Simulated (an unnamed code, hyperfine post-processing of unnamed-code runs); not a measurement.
# LiMnPO4: isotropic lines and sites in a paramagnetic 31P spectrum

Calculated values: DFT, PBEsol+U, plane-wave PAW, default files (PAW set soft_2), collinear spin, scalar-relativistic (unnamed code), contact and point-dipole shifts scaled to 298 K with Θ = 0 K (a pure Curie law); spin-only moments, above the ordering temperature.

```xyz
28
Lattice="7.2679 0.0000 0.0000 0.0000 7.2679 0.0000 0.0000 0.0000 7.2679" Properties=species:S:1:pos:R:3 pbc="T T T"
Mn    5.4107    1.7768    1.8572
Mn    5.4911    5.4911    5.4911
Mn    1.7768    1.8572    5.4107
Mn    1.8572    5.4107    1.7768
P     3.8566    3.4113    7.0452
P     3.4113    7.0452    3.8566
P     7.0452    3.8566    3.4113
P     0.2227    0.2227    0.2227
O     0.1642    0.7611    6.0182
O     6.1732    4.7286    2.5393
O     6.0182    0.1642    0.7611
O     6.5068    2.3842    3.4698
O     4.3951    4.8837    7.1037
O     4.8837    7.1037    4.3951
O     4.7286    2.5393    6.1732
O     3.4698    6.5068    2.3842
O     3.7981    2.8728    1.2497
O     2.5393    6.1732    4.7286
O     2.3842    3.4698    6.5068
O     2.8728    1.2497    3.7981
O     0.7611    6.0182    0.1642
O     1.2497    3.7981    2.8728
O     1.0946    1.0946    1.0946
O     7.1037    4.3951    4.8837
Li    5.7976    1.4703    5.1043
Li    5.1043    5.7976    1.4703
Li    2.1636    2.1636    2.1636
Li    1.4703    5.1043    5.7976
```

31P MAS at 4.7 T (81.1 MHz), 62.5 kHz, 298 K; contact and dipolar shift alone, no orbital or quadrupolar part; lines under 1.5 % of the strongest are left out. NMR lines, with heights relative to the strongest:

```
position (ppm)  intensity
        9579.8        2.5
       10350.6        8.6
       11121.5        100
       11892.3         12
```

**Question.** Which lines are isotropic ones rather than spinning sidebands, and which P atoms give them?

Sidebands are spaced by 771 ppm (the spinning rate over the resonance of 81.1 MHz). An isotropic line need not be the tallest: it is the area-weighted centre of its own family of sidebands, and the one that stays put when the rate is changed. Isotropic shifts: 11121 ppm for atom 5 and the 3 atoms equivalent to it (3 Mn through links of 116° (3)), reduced anisotropy -931 ppm.

Run time: 29 s on 4 threads of Arm Neoverse V1, shared host (unnamed code, SCF and fields at the nuclei, PBEsol+U, spin-polarised, LiMnPO4, 28 atoms, k-mesh 3×3×3, cutoff 420 eV).

[Logs are printed without paths, hosts, clocks, repeated set-up lines and the standing remarks that a program may print on its own settings, such as how far it seeks lower states.]

[Hosts, paths, dates, database ids (printed as entryN), source tags and the programs' standing remarks are cut or masked in the printed files.]
